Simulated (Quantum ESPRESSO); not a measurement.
# MgO (Periclase): pressure against volume, fitted and tested on a withheld row

The database entry behind the starting cell differs from later determinations by our own check (about 0.1 % long), so it need not match the best structure at ambient conditions.

System: MgO (Periclase), 1 Mg and 1 O in the cell, space group Fm-3m. From the study “MgO (Periclase): phonon deformation potentials, worked out”.

Method: DFT PBEsol, scalar-relativistic, plane waves, PseudoDojo norm-conserving pseudopotentials (Quantum ESPRESSO 7.5). Settings shared by all rows: cutoff 92 Ry, 12×12×12 k-mesh, fixed occupations, SCF threshold 1.00e-12 Ry.

Each row is one run; the cell is scaled evenly and the fractional positions agree within 0.0002.

Computed values, one withheld (times on 4 MPI ranks of Intel Xeon Platinum 8259CL at 2.50GHz (Skylake/Cascade Lake), shared host):

```
volume (Å³/atom)  pressure (GPa)   time
          8.7931           11.04  8.2 s
          9.0738            5.09  8.3 s
          9.3544           -0.01  8.8 s
           9.635               ?  8.4 s
          9.9157           -8.15  7.3 s
```

What pressure should the row at volume = 9.635 Å³/atom hold? Fit a suitable law to the other rows.

**Law.** The bulk modulus is B = −dP/d ln V, and it changes with volume, so the pressure is fitted as a parabola in u = ln(V/9.3544). In symbols, P = c0 + c1 u + c2 u², with pressure in GPa.

**Fit.** Least squares on 4 rows gives c0 = -0.022751, c1 = -158.467 and c2 = 326.679.

```csv
volume (Å³/atom),u,computed,fit,computed − fit
8.7931,-0.061879,11.04,11.034,0.006
9.0738,-0.030456,5.09,5.106,-0.016
9.3544,0,-0.01,-0.023,0.013
9.9157,0.058273,-8.15,-8.148,-0.002
```

At V = 9.3544, where u = 0, the slope gives B = −dP/d ln V = 158 GPa. The fit crosses zero pressure at u = -1.4e-4, V = 9.353 Å³/atom.

**Prediction.** At volume = 9.635 Å³/atom, u = 0.029555, so the law predicts -4.421 GPa. The computed value is -4.39 GPa, 0.031 above the prediction (0.7 % of it). The row lies between fitted rows, so this is an interpolation.

[Host names and launcher messages were left out of these logs when they were recorded.]

[Logs are printed without paths, hosts, clocks, repeated set-up lines and the standing remarks that a program may print on its own settings, such as how far it seeks lower states.]

[Hosts, paths, dates, database ids (printed as entryN), source tags and the programs' standing remarks are cut or masked in the printed files.]
